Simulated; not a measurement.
## Collinear magnetic orders of YNi5

Does YNi5 prefer parallel or opposed moments?

Method: PBEsol; plane-wave spin-polarised DFT, collinear, default PAW files, self-consistent single point.

### 1. The starting structure

It takes space group P6/mmm (No. 191, hexagonal). Conventional cell: a = 4.880 Å, b = 4.880 Å, c = 3.980 Å, α = 90.00°, β = 90.00°, γ = 120.00°. Nearest to Y lie 18 Ni at 2.82 to 3.15 Å. Ni has 8 Ni at 2.44 Å and 4 Y at 3.15 Å nearest. Nearest to Ni lie 9 Ni at 2.44 to 2.82 Å and 3 Y at 2.82 Å. Farther neighbours are not listed.

### 2. Start 1: ferro +++++

The first start has every moment pointing the same way.

Input file input.yaml:

```yaml
crystal:
  lattice:
    - [4.88, 0.0, 0.0]
    - [-2.44, 4.2262039705, 0.0]
    - [0.0, 0.0, 3.98]
  atoms:
    - { symbol: "Y", position: [0.0, 0.0, 0.0] }
    - { symbol: Ni, position: [0.5, 0.0, 0.5], spin: 1.0 }
    - { symbol: Ni, position: [0.5, 0.5, 0.5], spin: 1.0 }
    - { symbol: Ni, position: [0.0, 0.5, 0.5], spin: 1.0 }
    - { symbol: Ni, position: [0.3333333333, 0.6666666667, 0.0], spin: 1.0 }
    - { symbol: Ni, position: [0.6666666667, 0.3333333333, 0.0], spin: 1.0 }
magnetization:
  spin_polarized: true
kpoints:
  mp_grid: { grid: [10, 10, 10] }
hamiltonian:
  xc: pbesol
scf:
  occupations: { method: fermi_dirac, width: 0.05 }
checkpoint:
  write: ground.run
  compress: false
  write_wavefunctions: false
  write_every: 100000
```

The run is started by

```console
dft run input.yaml --threads 4 --pin off --max-ram 8192MiB --backend cpu --events-out ev --progress --plain --runs-dir out
```

Numbers of over 12 decimals in the logs are rounded to 6 here.

Output:

```text
Engine: dft, x86_64-unknown-linux-gnu
Pseudopotentials: kind: paw
Pseudopotential: Y, paw, valence charge 11, recommended cutoff 420 eV (normal), Y.paw
Pseudopotential: Ni, paw, valence charge 18, recommended cutoff 420 eV (normal), Ni.paw
Functional definition: PBEsol
  exchange = pbesol_x
  correlation = pbesol_c
Crystal: 6 atoms, lattice volume = 82.083 Å³
Basis set: ecut = 420 eV, 1639 PW (Γ)
Bands: 64, of which v1, the nominal top of the filled ones, is band 51 counted from 1 (50 counted from 0)
Symmetry: 24 space group operations
Space group: P6/mmm (ITA 191), of the structure as read, at distance tolerance 4.3e-5 Å
Magnetic group: BNS 191.233 (UNI 1463), of the structure as read, at distance tolerance 4.3e-5 Å
k-points: 84 of 1000
Non-local potential: Y, projectors of the file, l = 0: 3, l = 1: 2, l = 2: 2, l = 3: 1
Non-local potential: Ni, projectors of the file, l = 0: 3, l = 1: 2, l = 2: 3, l = 3: 1
PAW form: soft (Blöchl's): semilocal exchange-correlation on the pseudo side does not see the compensation charge
PAW frozen core: Y, regenerated for the run's functional, and the local potential with it (the file was generated under x = pbe(κ = 0.804, μ = 0.219515), c = pbe(β = 0.066725))
PAW frozen core: Ni, regenerated for the run's functional, and the local potential with it (the file was generated under x = pbe(κ = 0.804, μ = 0.219515), c = pbe(β = 0.066725))
PAW one-centre angular grid: Y, 590 points (default); XC on 64 Gauss nodes
PAW one-centre angular grid: Ni, 590 points (default); XC on 64 Gauss nodes
Initial density: superposition of atomic densities (chi_scale 0.1, normalization cell, long waves kept (reshape's long-wave potential 0.00 eV rms))
Starting moments: Σ|m| = 5 μB on 5 of 6 sites
Initial wavefunctions: pseudopotential atomic-orbital guess
Functional: x = pbesol(κ = 0.804, μ = 0.123457), c = pbesol(β = 0.046)
SCF iter   1: F=—  HF=-32821.816013 eV  |F-HF|=—  |Δ(HF+E_count)|=         —  Δρ=1.10e-1 (↑1.10e-1 ↓5.64e-2)  dr2=1.41e1  dr2_m=9.60e-1  M=2.934 μB ∫|m|=3.380 μB  β_m=0.30  ethr=3.10e-3  ⟨swp⟩=5.3  Hψ=32978  notcnv=0  defer=53
Mixer restart at iter 1: flushing history
preconditioner: auto → Kerker (q_TF=auto, 2.824 Å⁻¹)  [metal: Δε(μ)=0.001 eV  Ē_g=8.591 eV  σ=0.050 eV  W_gap=0.00  n_scr=26 (ndim 8)  ℏωp=31.5 eV  f_vac=0.000  D(μ)=7.55/eV (n_scr^D=94)]
spin=Collinear: Kerker preconditioning applied to the charge; magnetization (m = ρ↑ − ρ↓) channel mixes plain (no charge-response kernel on spin).
SCF iter   2: F=—  HF=-32816.644872 eV  |F-HF|=—  |Δ(HF+E_count)|=    5.17e0  Δρ=5.01e-2 (↑2.86e-2 ↓5.01e-2)  dr2=4.48e-1  dr2_m=1.02e0  M=2.361 μB ∫|m|=2.870 μB  β_m=0.30  ethr=3.10e-3  ⟨swp⟩=2.8  Hψ=20882  notcnv=0  defer=684
SCF iter   3: F=—  HF=-32818.323940 eV  |F-HF|=—  |Δ(HF+E_count)|=    1.68e0  Δρ=4.30e-2 (↑2.29e-2 ↓4.30e-2)  dr2=4.60e-1  dr2_m=7.43e-1  M=2.164 μB ∫|m|=2.680 μB  β_m=0.38  ethr=4.44e-4  ⟨swp⟩=2.4  Hψ=18161  notcnv=0  defer=734
SCF iter   4: F=—  HF=-32820.930753 eV  |F-HF|=—  |Δ(HF+E_count)|=    2.61e0  Δρ=3.74e-2 (↑7.12e-3 ↓3.74e-2)  dr2=1.02e0  dr2_m=3.00e-1  M=1.757 μB ∫|m|=2.249 μB  β_m=0.56  ethr=4.44e-4  ⟨swp⟩=2.8  Hψ=17087  notcnv=0  defer=733
SCF iter   5: F=—  HF=-32821.842449 eV  |F-HF|=—  |Δ(HF+E_count)|=   9.12e-1  Δρ=1.04e-2 (↑1.04e-2 ↓6.94e-3)  dr2=1.44e-1  dr2_m=1.64e-2  M=1.505 μB ∫|m|=1.939 μB  β_m=0.70  ethr=4.44e-4  ⟨swp⟩=3.0  Hψ=21373  notcnv=0  defer=751
SCF iter   6: F=—  HF=-32821.798783 eV  |F-HF|=—  |Δ(HF+E_count)|=   4.37e-2  Δρ=8.81e-3 (↑7.14e-3 ↓8.81e-3)  dr2=1.22e-1  dr2_m=7.24e-4  M=1.434 μB ∫|m|=1.850 μB  β_m=0.75  ethr=1.42e-4  ⟨swp⟩=2.4  Hψ=17584  notcnv=0  defer=770
SCF iter   7: F=—  HF=-32821.801195 eV  |F-HF|=—  |Δ(HF+E_count)|=   2.41e-3  Δρ=2.86e-3 (↑1.51e-3 ↓2.86e-3)  dr2=1.09e-2  dr2_m=6.16e-4  M=1.454 μB ∫|m|=1.879 μB  β_m=0.87  ethr=1.21e-4  ⟨swp⟩=2.0  Hψ=16296  notcnv=0  defer=770
SCF iter   8: F=—  HF=-32821.803067 eV  |F-HF|=—  |Δ(HF+E_count)|=   1.87e-3  Δρ=8.98e-4 (↑8.41e-4 ↓8.98e-4)  dr2=3.13e-3  dr2_m=2.74e-6  M=1.470 μB ∫|m|=1.899 μB  β_m=0.93  ethr=1.08e-5  ⟨swp⟩=2.0  Hψ=16437  notcnv=0  defer=770
SCF iter   9: F=—  HF=-32821.802566 eV  |F-HF|=—  |Δ(HF+E_count)|=   5.01e-4  Δρ=2.21e-4 (↑1.37e-4 ↓2.21e-4)  dr2=1.64e-4  dr2_m=3.43e-6  M=1.472 μB ∫|m|=1.903 μB  β_m=0.97  ethr=3.10e-6  ⟨swp⟩=1.1  Hψ=10996  notcnv=0  defer=770
SCF iter  10: F=—  HF=-32821.802534 eV  |F-HF|=—  |Δ(HF+E_count)|=   3.19e-5  Δρ=1.30e-4 (↑7.08e-5 ↓1.30e-4)  dr2=2.63e-5  dr2_m=7.59e-7  M=1.472 μB ∫|m|=1.904 μB  β_m=0.98  ethr=1.62e-7  ⟨swp⟩=2.0  Hψ=14246  notcnv=0  defer=770
SCF iter  11: F=—  HF=-32821.802531 eV  |F-HF|=—  |Δ(HF+E_count)|=   2.67e-6  Δρ=3.92e-5 (↑3.92e-5 ↓3.76e-5)  dr2=3.11e-6  dr2_m=4.78e-8  M=1.473 μB ∫|m|=1.904 μB  β_m=0.93  ethr=2.60e-8  ⟨swp⟩=2.0  Hψ=15135  notcnv=0  defer=770
SCF iter  12: F=—  HF=-32821.802531 eV  |F-HF|=—  |Δ(HF+E_count)|=   2.32e-7  Δρ=4.12e-5 (↑2.55e-5 ↓4.12e-5)  dr2=2.73e-6  dr2_m=4.90e-8  M=1.473 μB ∫|m|=1.904 μB  β_m=0.92  ethr=3.08e-9  ⟨swp⟩=2.0  Hψ=16908  notcnv=0  defer=770
SCF iter  13: F=—  HF=-32821.802531 eV  |F-HF|=—  |Δ(HF+E_count)|=   2.58e-7  Δρ=6.18e-6 (↑4.42e-6 ↓6.18e-6)  dr2=9.26e-8  dr2_m=8.27e-10  M=1.473 μB ∫|m|=1.904 μB  β_m=0.94  ethr=2.70e-9  ⟨swp⟩=2.2  Hψ=13194  notcnv=0  defer=770
SCF iter  14: F=—  HF=-32821.802531 eV  |F-HF|=—  |Δ(HF+E_count)|=   9.64e-9  Δρ=5.73e-6 (↑3.65e-6 ↓5.73e-6)  dr2=4.93e-8  dr2_m=8.77e-10  M=1.473 μB ∫|m|=1.904 μB  β_m=0.97  ethr=9.17e-11  ⟨swp⟩=2.0  Hψ=17073  notcnv=0  defer=770
SCF iter  15: F=-32821.802531 eV  HF=-32821.802531 eV  |F-HF|=6.78e-8  |Δ(HF+E_count)|=   3.38e-9  Δρ=6.55e-6 (↑3.69e-6 ↓6.55e-6)  dr2=7.21e-8  dr2_m=1.57e-9  M=1.473 μB ∫|m|=1.904 μB  ethr=4.88e-11  ⟨swp⟩=1.6  Hψ=22963  notcnv=0
SCF 1 converged in 15 iterations: F = -32821.802531 eV  dr2 = 7.21e-8
  greatest PAW one-centre occupation: 1.001 electrons in one spin orbital (limit 2), on the Ni atom at site 5 (counted from 0), in its partial waves of l = 1
SCF converged after 15 iterations
Magnetization: 1.4727 μB (51.2363 up, 49.7637 down)
Absolute magnetization: 1.9058 μB (∫|ρ↑−ρ↓|, with the PAW one-centre terms)
Spin contamination: 0.0265 ħ² per cell (⟨S²⟩ above its minimum at these occupations)
Per-site moments (μB) at R_I (Å): [(-0.041145, 1.162206), (0.372477, 1.005742), (0.372477, 1.005742), (0.372477, 1.005742), (0.280267, 1.005742), (0.280267, 1.005742)]
Free energy (F): -32821.802531 eV
Harris-Foulkes:  -32821.802531 eV  (|F-HF|=6.78e-8)
Internal energy: -32821.754394 eV  (E = F + TS)
E sigma→0 (E₀):  -32821.778462 eV
Entropy (-TS):   -0.048136 eV (-8.023 meV/atom)
Fermi energy:    15.443890 eV
--- Per-component energies (eV) ---
  E_band       = -1684.895097
  E_kinetic    = 1722.104540
  E_local      = -21184.840292  (includes V_loc(G=0)·N_el)
  E_nonlocal   = 3234.107602
  E_hartree    = 8982.442071
  E_xc         = -594.658323
  E_vxc        = -745.524838  (∫ρ·V_xc dr)
  E_paw        = -10749.763408  (= ΣΔE_a)
  E_vpaw       = -2675.631773  (= ΣTr[D̂ρ^β])
  E_aug_tail   = 0.002532  (compensation charges beyond the density's cutoff)
  E_ewald      = -14232.284333
  E_core_change = 1.135217  (= ΣΔE_core)
  E_smearing   = -0.048136  (= −TS)
  E_closure    = -0.000000  (closes the sum)
  Σ components = -32821.802531   (vs F -32821.802531, Δ=0.00e0)
```

Wall time 15 s (4 threads of AMD EPYC 7R43, shared host); peak memory 0.95 GiB.

Site moment by atom:

```tsv
atom	site moment (μB)
Y1	-0.041
Ni2	0.372
Ni3	0.372
Ni4	0.372
Ni5	0.280
Ni6	0.280
```

The run ends ferromagnetic, with moments up to 0.372 μB.

### 3. Run 2 (ferri +++−−)

Now an order with opposed moments, at the same cutoff and smearing.

input.yaml, the sections that differ from step 2:

```yaml
crystal:
  lattice:
    - [4.88, 0.0, 0.0]
    - [-2.44, 4.2262039705, 0.0]
    - [0.0, 0.0, 3.98]
  atoms:
    - { symbol: "Y", position: [0.0, 0.0, 0.0] }
    - { symbol: Ni, position: [0.5, 0.0, 0.5], spin: 1.0 }
    - { symbol: Ni, position: [0.5, 0.5, 0.5], spin: 1.0 }
    - { symbol: Ni, position: [0.0, 0.5, 0.5], spin: 1.0 }
    - { symbol: Ni, position: [0.3333333333, 0.6666666667, 0.0], spin: -1.0 }
    - { symbol: Ni, position: [0.6666666667, 0.3333333333, 0.0], spin: -1.0 }
# magnetization, kpoints, hamiltonian, scf, checkpoint: as in step 2
```

Output:

```text
[...]
Crystal: 6 atoms, lattice volume = 82.083 Å³
Basis set: ecut = 420 eV, 1639 PW (Γ)
Bands: 64, of which v1, the nominal top of the filled ones, is band 51 counted from 1 (50 counted from 0)
Symmetry: 24 space group operations
[...]
k-points: 84 of 1000
[...]
Starting moments: Σ|m| = 5 μB on 5 of 6 sites
[...]
SCF iter   1: F=—  HF=-32822.112603 eV  |F-HF|=—  |Δ(HF+E_count)|=         —  Δρ=1.21e-1 (↑1.09e-1 ↓1.21e-1)  dr2=1.42e1  dr2_m=5.14e0  M=1.436 μB ∫|m|=1.652 μB  β_m=0.30  ethr=3.10e-3  ⟨swp⟩=5.0  Hψ=32890  notcnv=0  defer=246
[...]
SCF iter  15: F=-32821.802531 eV  HF=-32821.802531 eV  |F-HF|=1.79e-8  |Δ(HF+E_count)|=   2.31e-9  Δρ=3.35e-6 (↑2.05e-6 ↓3.35e-6)  dr2=1.92e-8  dr2_m=3.52e-10  M=1.473 μB ∫|m|=1.904 μB  ethr=1.08e-11  ⟨swp⟩=1.5  Hψ=29070  notcnv=0
SCF 1 converged in 15 iterations: F = -32821.802531 eV  dr2 = 1.92e-8
[...]
SCF converged after 15 iterations
Magnetization: 1.4727 μB (51.2364 up, 49.7636 down)
Absolute magnetization: 1.9058 μB (∫|ρ↑−ρ↓|, with the PAW one-centre terms)
[...]
Per-site moments (μB) at R_I (Å): [(-0.041146, 1.162206), (0.372485, 1.005742), (0.372485, 1.005742), (0.372485, 1.005742), (0.280261, 1.005742), (0.280261, 1.005742)]
Free energy (F): -32821.802531 eV
[...]
Internal energy: -32821.754396 eV  (E = F + TS)
E sigma→0 (E₀):  -32821.778463 eV
Entropy (-TS):   -0.048135 eV (-8.022 meV/atom)
Fermi energy:    15.443858 eV
[...]
```

The job ended after 16 s (4 threads; peak memory 0.94 GiB).

Site moment by atom:

```tsv
atom	site moment (μB)
Y1	-0.041
Ni2	0.372
Ni3	0.372
Ni4	0.372
Ni5	0.280
Ni6	0.280
```

The run ends ferromagnetic, with moments up to 0.372 μB; some typed moments turned over.

### 4. Start 3: antiferro q=(0,1/2,0) +−+−−++−−+

Wavevectors q are in fractions of the reciprocal vectors of the first cell as typed.

This order needs a doubled cell of 12 atoms.

Input file input.yaml:

```yaml
crystal:
  lattice:
    - [4.88, 0.0, 0.0]
    - [-4.88, 8.452407941, 0.0]
    - [0.0, 0.0, 3.98]
  atoms:
    - { symbol: "Y", position: [0.0, 0.0, 0.0] }
    - { symbol: "Y", position: [0.0, 0.5, 0.0] }
    - { symbol: Ni, position: [0.5, 0.0, 0.5], spin: 1.0 }
    - { symbol: Ni, position: [0.5, 0.5, 0.5], spin: -1.0 }
    - { symbol: Ni, position: [0.5, 0.25, 0.5], spin: 1.0 }
    - { symbol: Ni, position: [0.5, 0.75, 0.5], spin: -1.0 }
    - { symbol: Ni, position: [0.0, 0.25, 0.5], spin: -1.0 }
    - { symbol: Ni, position: [0.0, 0.75, 0.5], spin: 1.0 }
    - { symbol: Ni, position: [0.3333333333, 0.3333333334, 0.0], spin: 1.0 }
    - { symbol: Ni, position: [0.3333333333, 0.8333333333, 0.0], spin: -1.0 }
    - { symbol: Ni, position: [0.6666666667, 0.1666666666, 0.0], spin: -1.0 }
    - { symbol: Ni, position: [0.6666666667, 0.6666666666, 0.0], spin: 1.0 }
magnetization:
  spin_polarized: true
kpoints:
  mp_grid: { grid: [10, 5, 10] }
hamiltonian:
  xc: pbesol
scf:
  occupations: { method: fermi_dirac, width: 0.05 }
checkpoint:
  write: ground.run
  compress: false
  write_wavefunctions: false
  write_every: 100000
```

Output:

```text
Engine: dft, x86_64-unknown-linux-gnu
Pseudopotentials: kind: paw
Pseudopotential: Y, paw, valence charge 11, recommended cutoff 420 eV (normal), Y.paw
Pseudopotential: Ni, paw, valence charge 18, recommended cutoff 420 eV (normal), Ni.paw
Functional definition: PBEsol
  exchange = pbesol_x
  correlation = pbesol_c
Crystal: 12 atoms, lattice volume = 164.166 Å³
Basis set: ecut = 420 eV, 3245 PW (Γ)
Bands: 128, of which v1, the nominal top of the filled ones, is band 101 counted from 1 (100 counted from 0)
Symmetry: 4 space group operations
[...]
Mixer restart at iter 27: flushing history
SCF iter  28: F=—  HF=-65643.571975 eV  |F-HF|=—  |Δ(HF+E_count)|=         —  Δρ=3.33e-3 (↑3.33e-3 ↓3.25e-3)  dr2=2.33e-4  dr2_m=1.62e-2  M=-0.400 μB ∫|m|=0.472 μB  β_m=0.91  ethr=1.82e-11  ⟨swp⟩=4.0  Hψ=93552  notcnv=0  defer=3438
Mixer restart at iter 28: flushing history
SCF iter  29: F=—  HF=-65643.579707 eV  |F-HF|=—  |Δ(HF+E_count)|=         —  Δρ=7.45e-3 (↑7.19e-3 ↓7.45e-3)  dr2=1.17e-3  dr2_m=8.02e-2  M=-0.866 μB ∫|m|=1.019 μB  β_m=0.91  ethr=1.82e-11  ⟨swp⟩=4.6  Hψ=98428  notcnv=0  defer=3438
Mixer restart at iter 29: flushing history
Error: SIGTERM received: cancelled by the caller after 29 completed SCF iterations
```

It took 4.9 min on 4 threads; peak memory 3.1 GiB.

Residual by cycle:

cycle, log10 residual and a bar from the least value:
```
        1        1.5 ##############################
        4        0.0 #########################
        6       -0.6 #######################
        9       -3.2 ##############
       11       -4.2 ###########
       14       -5.6 ######
       16       -6.5 ###
       19       -6.4 ####
       21       -5.5 #######
       24       -7.4 
       26       -5.4 #######
       29       -2.9 ###############
```

The run was cut off at its time limit.

After 29 cycles the residual stands at 0.0012.

The program's message: “Error: SIGTERM received: cancelled by the caller after 29 completed SCF iterations”

(Continued in part 2 of 2.)

[Logs and program files are shortened in this print: banners, set-up blocks, solver, clock and traceback lines can be left out without a mark of their own.]

[Logs are printed without paths, hosts, clocks, repeated set-up lines and the standing remarks that a program may print on its own settings, such as how far it seeks lower states.]

[Hosts, paths, dates, database ids (printed as entryN), source tags and the programs' standing remarks are cut or masked in the printed files.]

[Where a cell is said to come from a database of computed structures, the database is the Materials Project.]
